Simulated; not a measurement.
## Mo_Si (0) in a 72-atom cell of SiO2 (P3_121)

Wanted: the geometry of Mo_Si at charge 0 in SiO2 (P3_121), and the states that it brings. We take a cell of 72 host atoms with 1 Si taken out and 1 Mo put in.

Main program and level: unnamed code; plane-wave PAW DFT, r2SCAN; relaxation and single points of a defect supercell.

**1. The starting structure**

The cell holds 72 atoms: 23 Si, 48 O and 1 Mo. Its edges and angles: a = 9.842 Å, b = 9.842 Å, c = 10.833 Å, α = 90.0°, β = 90.0°, γ = 120.0°. It derives from SiO2 (space group P3_121). Nearest the centre at fractional (0.266, 0.266, 0.500): Mo10 at 0.00 Å, O9 at 1.61 Å, O14 at 1.61 Å, O16 at 1.62 Å, O4 at 1.62 Å, Si30 at 3.06 Å, Si38 at 3.06 Å, Si12 at 3.06 Å.

The host's dielectric constants go in as inputs: (2.49, 2.49, 2.52) for the electrons alone, (4.64, 4.64, 4.86) with the ions, computed on the host (DFPT, PBEsol, on the r2SCAN cell), and a cell off the functional's own equilibrium shifts the ionic part.

The cell's shortest repeat is 9.8 Å.

The run is spin-polarised, with the moment locked to 2 μB.

**2. Geometry, r2SCAN**

Each atom starts 0.05 Å or so off its site in a random direction: a symmetric start keeps its symmetry, and would miss off-centre moves and Jahn–Teller distortions. Forces are taken at one point at (¼, ¼, ¼). The moment is locked at 2 μB to get this spin state; other moments, where tried, are runs of their own.

File q0_M2.relax/input.yaml:

```yaml
crystal:
  lattice:
    - [9.84220413, 0.0, 0.0]
    - [-4.92110207, 8.52359881, 0.0]
    - [0.0, 0.0, 10.83306953]
  atoms:
    - { symbol: Si, position: [0.26551436, 0.26551436, 0.0] }
    - { symbol: Si, position: [0.0, 0.23448564, 0.33333333] }
    - { symbol: Si, position: [0.23448564, 0.0, 0.16666667] }
    - { symbol: O, position: [0.13451903, 0.2066065, 0.39229212] }
    - { symbol: O, position: [0.2933935, 0.42791253, 0.05895878] }
    - { symbol: O, position: [0.07208747, 0.36548097, 0.22562545] }
    - { symbol: O, position: [0.2066065, 0.13451903, 0.10770788] }
    - { symbol: O, position: [0.36548097, 0.07208747, 0.27437455] }
    - { symbol: O, position: [0.42791253, 0.2933935, 0.44104122] }
    - { symbol: Mo, position: [0.26551436, 0.26551436, 0.5], spin: 2.0 }
    - { symbol: Si, position: [0.0, 0.23448564, 0.83333333] }
    - { symbol: Si, position: [0.23448564, 0.0, 0.66666667] }
    - { symbol: O, position: [0.13451903, 0.2066065, 0.89229212] }
    - { symbol: O, position: [0.2933935, 0.42791253, 0.55895878] }
    - { symbol: O, position: [0.07208747, 0.36548097, 0.72562545] }
    - { symbol: O, position: [0.2066065, 0.13451903, 0.60770788] }
    - { symbol: O, position: [0.36548097, 0.07208747, 0.77437455] }
    - { symbol: O, position: [0.42791253, 0.2933935, 0.94104122] }
    - { symbol: Si, position: [0.26551436, 0.76551436, 0.0] }
    - { symbol: Si, position: [0.0, 0.73448564, 0.33333333] }
    - { symbol: Si, position: [0.23448564, 0.5, 0.16666667] }
    - { symbol: O, position: [0.13451903, 0.7066065, 0.39229212] }
    - { symbol: O, position: [0.2933935, 0.92791253, 0.05895878] }
    - { symbol: O, position: [0.07208747, 0.86548097, 0.22562545] }
    - { symbol: O, position: [0.2066065, 0.63451903, 0.10770788] }
    - { symbol: O, position: [0.36548097, 0.57208747, 0.27437455] }
    - { symbol: O, position: [0.42791253, 0.7933935, 0.44104122] }
    - { symbol: Si, position: [0.26551436, 0.76551436, 0.5] }
    - { symbol: Si, position: [0.0, 0.73448564, 0.83333333] }
    - { symbol: Si, position: [0.23448564, 0.5, 0.66666667] }
    - { symbol: O, position: [0.13451903, 0.7066065, 0.89229212] }
    - { symbol: O, position: [0.2933935, 0.92791253, 0.55895878] }
    - { symbol: O, position: [0.07208747, 0.86548097, 0.72562545] }
    - { symbol: O, position: [0.2066065, 0.63451903, 0.60770788] }
    - { symbol: O, position: [0.36548097, 0.57208747, 0.77437455] }
    - { symbol: O, position: [0.42791253, 0.7933935, 0.94104122] }
    - { symbol: Si, position: [0.76551436, 0.26551436, 0.0] }
    - { symbol: Si, position: [0.5, 0.23448564, 0.33333333] }
    - { symbol: Si, position: [0.73448564, 0.0, 0.16666667] }
    - { symbol: O, position: [0.63451903, 0.2066065, 0.39229212] }
    - { symbol: O, position: [0.7933935, 0.42791253, 0.05895878] }
    - { symbol: O, position: [0.57208747, 0.36548097, 0.22562545] }
    - { symbol: O, position: [0.7066065, 0.13451903, 0.10770788] }
    - { symbol: O, position: [0.86548097, 0.07208747, 0.27437455] }
    - { symbol: O, position: [0.92791253, 0.2933935, 0.44104122] }
    - { symbol: Si, position: [0.76551436, 0.26551436, 0.5] }
    - { symbol: Si, position: [0.5, 0.23448564, 0.83333333] }
    - { symbol: Si, position: [0.73448564, 0.0, 0.66666667] }
    - { symbol: O, position: [0.63451903, 0.2066065, 0.89229212] }
    - { symbol: O, position: [0.7933935, 0.42791253, 0.55895878] }
    - { symbol: O, position: [0.57208747, 0.36548097, 0.72562545] }
    - { symbol: O, position: [0.7066065, 0.13451903, 0.60770788] }
    - { symbol: O, position: [0.86548097, 0.07208747, 0.77437455] }
    - { symbol: O, position: [0.92791253, 0.2933935, 0.94104122] }
    - { symbol: Si, position: [0.76551436, 0.76551436, 0.0] }
    - { symbol: Si, position: [0.5, 0.73448564, 0.33333333] }
    - { symbol: Si, position: [0.73448564, 0.5, 0.16666667] }
    - { symbol: O, position: [0.63451903, 0.7066065, 0.39229212] }
    - { symbol: O, position: [0.7933935, 0.92791253, 0.05895878] }
    - { symbol: O, position: [0.57208747, 0.86548097, 0.22562545] }
    - { symbol: O, position: [0.7066065, 0.63451903, 0.10770788] }
    - { symbol: O, position: [0.86548097, 0.57208747, 0.27437455] }
    - { symbol: O, position: [0.92791253, 0.7933935, 0.44104122] }
    - { symbol: Si, position: [0.76551436, 0.76551436, 0.5] }
    - { symbol: Si, position: [0.5, 0.73448564, 0.83333333] }
    - { symbol: Si, position: [0.73448564, 0.5, 0.66666667] }
    - { symbol: O, position: [0.63451903, 0.7066065, 0.89229212] }
    - { symbol: O, position: [0.7933935, 0.92791253, 0.55895878] }
    - { symbol: O, position: [0.57208747, 0.86548097, 0.72562545] }
    - { symbol: O, position: [0.7066065, 0.63451903, 0.60770788] }
    - { symbol: O, position: [0.86548097, 0.57208747, 0.77437455] }
    - { symbol: O, position: [0.92791253, 0.7933935, 0.94104122] }
  host:
    repeats: [2, 2, 2]
    atoms:
      - { symbol: Si, position: [0.53102872, 0.53102872, 0.0] }
      - { symbol: Si, position: [0.0, 0.46897128, 0.66666667] }
      # ... 7 more atoms of the perfect host
basis:
  ecutwfc: 500
  xc_grid: 2
hamiltonian:
  xc: r2scan
  pseudopotentials: { kind: paw, paw: { folder: soft_1 } }
kpoints:
  mp_grid: { grid: [1, 1, 1], shift: [0.25, 0.25, 0.25] }
magnetization:
  spin_polarized: true
  initial_magnetization: 2
  spin_locking: { lock_magnetization: hard }
scf:
  occupations: { method: fixed }
  max_iter: 60
output:
  forces: true
  charged_corrections:
    epsilon: [2.49, 2.49, 2.52]
    static_epsilon: [4.64, 4.64, 4.86]
    defect_position: [0.265514, 0.265514, 0.5]
relax:
  f_tol: 0.02
  max_steps: 80
  random_displacement: { amplitude: 0.05, seed: 4974 }
checkpoint:
  write: "../q0_M2.relax.run"
  compress: false
  write_wavefunctions: true
  write_every: 100000
```

The run is started by

```bash
$ dft run input.yaml --threads 4 --pin off --max-ram 15073MiB --backend cpu --events-out ev --progress --plain --runs-dir out
```

Numbers of over 12 decimals in the logs are rounded to 6 here.

Output:

```text
[... repeated set-up lines and file paths are left out, and long positions are rounded to six places ...]
Warning: This run holds its total moment fixed (magnetization.spin_locking.lock_magnetization: hard) and mixes its density by anderson or broyden (scf.mixing.algorithm, typed or taken by auto). [...]
Engine: dft, x86_64-unknown-linux-gnu
Pseudopotentials: kind: paw
Pseudopotential: Si, paw, valence charge 4, recommended cutoff 500 eV (meta_gga), soft_1/Si.paw
Pseudopotential: O, paw, valence charge 6, recommended cutoff 500 eV (meta_gga), soft_1/O.paw
Pseudopotential: Mo, paw, valence charge 14, recommended cutoff 500 eV (meta_gga), soft_1/Mo.paw
Functional definition: r2SCAN
  parameter k0 = 0.174
  parameter k1 = 0.065
  parameter a1 = 4.9479
  exchange = r2scan_x(k0 = k0, k1 = k1, a1 = a1)
  correlation = r2scan_c
Crystal: 72 atoms, lattice volume = 908.797 Å³
Basis set: ecut = 500 eV, 23025 PW (Γ), exchange–correlation on 144×144×160 points (8 copies of the dense FFT grid, shifted against one another)
Bands: 270, of which v1, the nominal top of the filled ones, is band 197 counted from 1 (196 counted from 0)
Symmetry: 1 space group operations
k-points: 1
Non-local potential: Si, projectors of the file, l = 0: 2, l = 1: 2, l = 2: 1
Non-local potential: O, projectors of the file, l = 0: 2, l = 1: 2, l = 2: 1
Non-local potential: Mo, projectors of the file, l = 0: 3, l = 1: 2, l = 2: 2, l = 3: 1
PAW form: soft (Blöchl's): semilocal exchange-correlation on the pseudo side does not see the compensation charge
PAW frozen core: Si, regenerated for the run's functional (the file was generated under x = pbe(κ = 0.804, μ = 0.219515), c = pbe(β = 0.066725))
PAW frozen core: O, regenerated for the run's functional (the file was generated under x = pbe(κ = 0.804, μ = 0.219515), c = pbe(β = 0.066725))
PAW frozen core: Mo, regenerated for the run's functional (the file was generated under x = pbe(κ = 0.804, μ = 0.219515), c = pbe(β = 0.066725))
PAW one-centre angular grid: Si, 302 points (default); XC on 160 Gauss nodes
PAW one-centre angular grid: O, 302 points (default); XC on 160 Gauss nodes
PAW one-centre angular grid: Mo, 590 points (default); XC on 160 Gauss nodes
Initial density: superposition of atomic densities (chi_scale 0.1, normalization cell, long waves kept (reshape's long-wave potential 0.23 eV rms))
Starting moments: Σ|m| = 2 μB on 1 of 72 sites
Initial wavefunctions: pseudopotential atomic-orbital guess
Functional: x = r2scan, c = r2scan; τ floored in thin density (d = 2e-4 eV/Å³)
SCF iter   1: F=—  HF=-47065.254748 eV  |F-HF|=—  |Δ(HF+E_count)|=         —  Δρ=6.62e-2 (↑6.62e-2 ↓6.57e-2)  dr2=1.44e2  dr2_τ=4.29e0  dr2_m=4.74e-1  M=2.000 μB ∫|m|=2.047 μB  β_m=1.20  ethr=3.10e-3  ⟨swp⟩=5.0  Hψ=1765  notcnv=0  defer=139
preconditioner: auto → Resta (q_TF=auto, 2.374 Å⁻¹)  ε∞=3.0  [insulator: Δε(μ)=1.921 eV  Ē_g=14.994 eV  n_scr=212 (ndim 8)  ℏωp=21.0 eV  f_vac=0.004  ε∞_Penn≈3.0]
spin=Collinear: Resta preconditioning applied to the charge; magnetization (m = ρ↑ − ρ↓) channel mixes plain (no charge-response kernel on spin).
SCF iter   2: F=—  HF=-47037.941675 eV  |F-HF|=—  |Δ(HF+E_count)|=    2.73e1  Δρ=3.28e-2 (↑3.28e-2 ↓3.28e-2)  dr2=3.81e1  dr2_τ=4.27e-1  dr2_m=1.71e-3  M=2.000 μB ∫|m|=2.075 μB  β_m=1.20  ethr=3.10e-3  ⟨swp⟩=3.0  Hψ=976  notcnv=0  defer=138  κ⁻¹=1.0e0(r=1)
SCF iter   3: F=—  HF=-47034.905702 eV  |F-HF|=—  |Δ(HF+E_count)|=    3.04e0  Δρ=1.64e-2 (↑1.64e-2 ↓1.63e-2)  dr2=5.21e0  dr2_τ=8.83e-2  dr2_m=2.87e-3  M=2.000 μB ∫|m|=2.190 μB  β_m=1.20  ethr=3.10e-3  ⟨swp⟩=3.0  Hψ=1109  notcnv=0  defer=136  κ⁻¹=5.4e-2(r=2)
SCF iter   4: F=—  HF=-47035.481968 eV  |F-HF|=—  |Δ(HF+E_count)|=   5.76e-1  Δρ=1.04e-2 (↑1.02e-2 ↓1.04e-2)  dr2=1.63e0  dr2_τ=3.93e-2  dr2_m=8.46e-4  M=2.000 μB ∫|m|=2.147 μB  β_m=1.20  ethr=1.32e-3  ⟨swp⟩=3.0  Hψ=685  notcnv=0  defer=141  κ⁻¹=7.5e-3(r=3)
SCF iter   5: F=—  HF=-47035.753326 eV  |F-HF|=—  |Δ(HF+E_count)|=   2.71e-1  Δρ=1.48e-3 (↑1.48e-3 ↓1.45e-3)  dr2=8.00e-2  dr2_τ=1.29e-3  dr2_m=8.19e-4  M=2.000 μB ∫|m|=2.103 μB  β_m=1.20  ethr=4.14e-4  ⟨swp⟩=3.5  Hψ=848  notcnv=0  defer=138  κ⁻¹=3.7e-4(r=4)
SCF iter   6: F=—  HF=-47035.776023 eV  |F-HF|=—  |Δ(HF+E_count)|=   2.27e-2  Δρ=9.08e-4 (↑8.62e-4 ↓9.08e-4)  dr2=1.87e-2  dr2_τ=4.84e-4  dr2_m=1.24e-4  M=2.000 μB ∫|m|=2.075 μB  β_m=1.20  ethr=2.03e-5  ⟨swp⟩=2.5  Hψ=879  notcnv=0  defer=142  κ⁻¹=1.6e-4(r=5)
SCF iter   7: F=—  HF=-47035.783595 eV  |F-HF|=—  |Δ(HF+E_count)|=   7.57e-3  Δρ=4.77e-4 (↑4.77e-4 ↓4.65e-4)  dr2=5.06e-3  dr2_τ=1.25e-4  dr2_m=2.44e-5  M=2.000 μB ∫|m|=2.070 μB  β_m=1.20  ethr=4.74e-6  ⟨swp⟩=2.0  Hψ=803  notcnv=0  defer=142  κ⁻¹=1.8e-5(r=6)
SCF iter   8: F=—  HF=-47035.788168 eV  |F-HF|=—  |Δ(HF+E_count)|=   4.57e-3  Δρ=1.66e-4 (↑1.49e-4 ↓1.66e-4)  dr2=6.02e-4  dr2_τ=1.33e-5  dr2_m=2.55e-5  M=2.000 μB ∫|m|=2.071 μB  β_m=1.20  ethr=1.28e-6  ⟨swp⟩=2.5  Hψ=769  notcnv=0  defer=142  κ⁻¹=5.7e-6(r=7)
SCF iter   9: F=—  HF=-47035.788737 eV  |F-HF|=—  |Δ(HF+E_count)|=   5.70e-4  Δρ=6.65e-5 (↑6.47e-5 ↓6.65e-5)  dr2=1.02e-4  dr2_τ=2.34e-6  dr2_m=2.17e-6  M=2.000 μB ∫|m|=2.068 μB  β_m=1.20  ethr=1.53e-7  ⟨swp⟩=2.0  Hψ=676  notcnv=0  defer=142  κ⁻¹=1.2e-6(r=8)
[...]
relax step   3: F+E_penalty+E_count = -47045.60104332 eV  Δ(F+E_penalty+E_count) = -1.901e0 eV  max|allowed force component| = 6.369e-1 eV/Å  Δτ_max = 0.2000 Å  (8 SCF iters, dr2 threshold 1.00e-4 eV, accepted)
relax step   4: F+E_penalty+E_count = -47045.72668720 eV  Δ(F+E_penalty+E_count) = -1.256e-1 eV  max|allowed force component| = 9.402e-2 eV/Å  Δτ_max = 0.0681 Å  (7 SCF iters, dr2 threshold 2.54e-5 eV, accepted)
relax step   5: F+E_penalty+E_count = -47045.72914432 eV  Δ(F+E_penalty+E_count) = -2.457e-3 eV  max|allowed force component| = 2.441e-2 eV/Å  Δτ_max = 0.0397 Å  (8 SCF iters, dr2 threshold 5.52e-7 eV, accepted)
relax step   6: F+E_penalty+E_count = -47045.72969870 eV  Δ(F+E_penalty+E_count) = -5.544e-4 eV  max|allowed force component| = 3.126e-2 eV/Å  Δτ_max = 0.0253 Å  (10 SCF iters, accepted)
[...]
relax step   7: F+E_penalty+E_count = -47045.73020872 eV  Δ(F+E_penalty+E_count) = -5.100e-4 eV  max|allowed force component| = 7.768e-3 eV/Å  Δτ_max = 0.0123 Å  (9 SCF iters, accepted)
NSCF: frozen V_eff on 1 k-points
the band table was solved once a step of the walk had ended and its energy, with any forces and stress, was formed, with the checks that follow a solve (2933 applications of the Hamiltonian). They found nothing against the state; [...]
iter 1 solved again at ethr=7.18e-12 eV; its pass at ethr=3.10e-3 eV (dr2=2.83e-8 eV) is discarded
SCF iter   1: F=—  HF=-47045.730209 eV  |F-HF|=—  |Δ(HF+E_count)|=         —  Δρ=1.25e-6 (↑1.19e-6 ↓1.25e-6)  dr2=2.82e-8  dr2_τ=7.41e-10  dr2_m=4.21e-10  M=2.000 μB ∫|m|=2.093 μB  β_m=1.20  ethr=7.18e-12  ⟨swp⟩=1.0  Hψ=1502  notcnv=0
SCF iter   2: F=-47045.730209 eV  HF=-47045.730209 eV  |F-HF|=1.70e-8  |Δ(HF+E_count)|=   1.25e-8  Δρ=8.80e-7 (↑8.58e-7 ↓8.80e-7)  dr2=1.65e-8  dr2_τ=3.51e-10  dr2_m=2.68e-11  M=2.000 μB ∫|m|=2.093 μB  ethr=7.17e-12  ⟨swp⟩=3.0  Hψ=1239  notcnv=0
SCF 8 converged in 2 iterations: F = -47045.730209 eV  dr2 = 1.65e-8
NSCF: frozen V_eff on 1 k-points
the band table was solved once a step of the walk had ended and its energy, with any forces and stress, was formed, with the checks that follow a solve (1884 applications of the Hamiltonian). They found nothing against the state; [...]
SCF converged after 2 iterations
Stability not checked: this state was not tested for a lower state beside it, because the mixer in use, unlike msr1, does not test its closes by its own steps (another_mixer; see scf.mixing.algorithm and scf.lower_state_search)
Magnetization: 2.0000 μB (198.0000 up, 196.0000 down)
Absolute magnetization: 2.0969 μB (∫|ρ↑−ρ↓|, with the PAW one-centre terms)
Spin contamination: 0.0052 ħ² per cell (⟨S²⟩ above its minimum at these occupations)
Per-site moments (μB) at R_I (Å): [(8.219838147179821e-6, 0.666583), (0.00241906, 0.662220), (4.7945684523864155e-5, 0.664286), [... 69 left out ...]
Free energy (F): -47045.730209 eV
Harris-Foulkes:  -47045.730209 eV  (|F-HF|=1.70e-8)
Internal energy: -47045.730209 eV  (E = F + TS)
E sigma→0 (E₀):  -47045.730209 eV
Fermi energy:    5.640089 (↑ 5.640089, ↓ 2.205769) eV
--- Per-component energies (eV) ---
  E_band       = -2128.822658
  E_kinetic    = 9770.845447
  E_local      = -24909.961629  (includes V_loc(G=0)·N_el)
  E_nonlocal   = 3120.758403
  E_hartree    = 9163.539140
  E_xc         = -4837.458550
  E_vxc        = -6412.804354  (∫ρ·V_xc dr)
  E_paw        = -23112.460812  (= ΣΔE_a)
  E_vpaw       = -2427.104620  (= ΣTr[D̂ρ^β])
  E_aug_tail   = 0.013506  (compensation charges beyond the density's cutoff)
  E_vtau       = 402.352125  (kinetic-family band-sum trace: ∫τ·v_τ [+ j·A + Jᵃ·Aᵃ] dr)
  E_ewald      = -16237.493375
  E_core_change = -3.512336  (= ΣΔE_core)
  E_smearing   = -0.000000  (= −TS)
  E_closure    = 0.000000  (closes the sum)
  Σ components = -47045.730209   (vs F -47045.730209, Δ=0.00e0)
--- Forces (eV/Å), atoms counted from 1 ---
  atom   1  Si    -0.00040702    -0.00086657    -0.00051747
  atom   2  Si    -0.00192555     0.00191381     0.00411800
  [... 1 atom left out ...]
  atom   4  O     -0.00032120    -0.00300067    -0.00565622
  [... 4 atoms left out ...]
  atom   9  O     -0.00506784    -0.00373139    -0.00248242
  atom  10  Mo     0.00566266     0.00687861    -0.00008874
  [... 1 atom left out ...]
  atom  12  Si     0.00266136    -0.00043599    -0.00377797
  [... 1 atom left out ...]
  atom  14  O     -0.00150391    -0.00515503     0.00273093
  [... 1 atom left out ...]
  atom  16  O     -0.00240213    -0.00111095     0.00508696
  [... 13 atoms left out ...]
  atom  30  Si     0.00037265     0.00779199    -0.00605960
  [... 1 atom left out ...]
  atom  32  O     -0.00108539     0.00318927     0.00113179
  [... 5 atoms left out ...]
  atom  38  Si     0.00587899     0.00464277     0.00688519
  [... 34 atoms left out ...]
  max |Σ_I F_I| component: 1.74e-3 eV/Å
--- Band table (eV) ---
  k-point 0 ↑: bands = ["-59.0812", "-32.6719", "-32.6456", "-32.6347", [... 262 left out ...] "15.0350", "15.0824", "15.1444", "15.1874"]
  k-point 0 ↓: bands = ["-57.7517", "-31.1948", "-31.1643", "-31.1385", [... 262 left out ...] "15.0443", "15.0985", "15.1637", "15.2047"]
--- Relaxed structure (7 steps of the walk, 7 accepted, 0 SCFs on fresh bases) ---
  F+E_penalty+E_count = -47045.73020872 eV   max|allowed force component| = 7.768e-3 eV/Å
  atoms:
    - { symbol: Si, position: [0.271012, 0.270488, -3.2481784591240037e-5] }
    - { symbol: Si, position: [-0.004214, 0.228957, 0.324006] }
    [... 1 atom left out ...]
    - { symbol: O, position: [0.132432, 0.193943, 0.366519] }
    [... 4 atoms left out ...]
    - { symbol: O, position: [0.471138, 0.311120, 0.439847] }
    - { symbol: Mo, position: [0.275253, 0.274634, 0.500007] }
    [... 1 atom left out ...]
    - { symbol: Si, position: [0.229431, -0.004804, 0.675981] }
    [... 1 atom left out ...]
    - { symbol: O, position: [0.311528, 0.470536, 0.559964] }
    [... 1 atom left out ...]
    - { symbol: O, position: [0.194468, 0.131904, 0.633546] }
    [... 13 atoms left out ...]
    - { symbol: Si, position: [0.233249, 0.516395, 0.671715] }
    [... 1 atom left out ...]
    - { symbol: O, position: [0.290463, 0.939305, 0.557380] }
    [... 5 atoms left out ...]
    - { symbol: Si, position: [0.516941, 0.232718, 0.328147] }
    [... 34 atoms left out ...]
```

Run time: 3.3 min. Hardware: 4 threads of Intel Xeon 6975P-C (Granite Rapids), shared host; peak memory 3.8 GiB.

Step by step:

```csv
step,energy less that of the first step (eV),largest force component (eV/Å)
1,0.0000,13.7266
2,-7.9111,3.3553
3,-9.8122,0.6369
4,-9.9379,0.0940
5,-9.9403,0.0244
6,-9.9409,0.0313
7,-9.9414,0.0078
```

The atoms that moved most (Å, from the sites as typed, ahead of the random displacement, the mean shift of all atoms taken out):

```csv
atom,dx,dy,dz,length
O9,0.335,0.154,-0.013,0.368
O14,-0.035,0.366,0.011,0.368
O16,-0.110,-0.020,0.280,0.302
O4,0.038,-0.105,-0.279,0.300
O40,0.193,-0.044,-0.109,0.227
O34,-0.135,0.146,0.109,0.226
O42,0.133,-0.091,-0.123,0.203
O35,-0.145,0.069,0.122,0.201
```

The largest force component ends at 0.0078 eV/Å, within the tolerance of 0.02 eV/Å. The energy fell by 9.94 eV, counted from the randomly displaced start.

Neighbours of Mo10 at the end:

```csv
atom,distance (Å)
O9,1.892
O14,1.892
O16,1.892
O4,1.892
Si12,3.188
Si2,3.188
Si38,3.206
Si30,3.206
```

(Part 1 of 2 ends here.)

[Logs are printed without paths, hosts, clocks, repeated set-up lines and the standing remarks that a program may print on its own settings, such as how far it seeks lower states.]

[Hosts, paths, dates, database ids (printed as entryN), source tags and the programs' standing remarks are cut or masked in the printed files.]

[A defect's name tells the site on which it was built; relaxed atoms can leave that site.]

[For some hosts the program warned that the k-mesh of the response run may be too coarse for force constants and the static dielectric constant; such warnings are not shown here.]
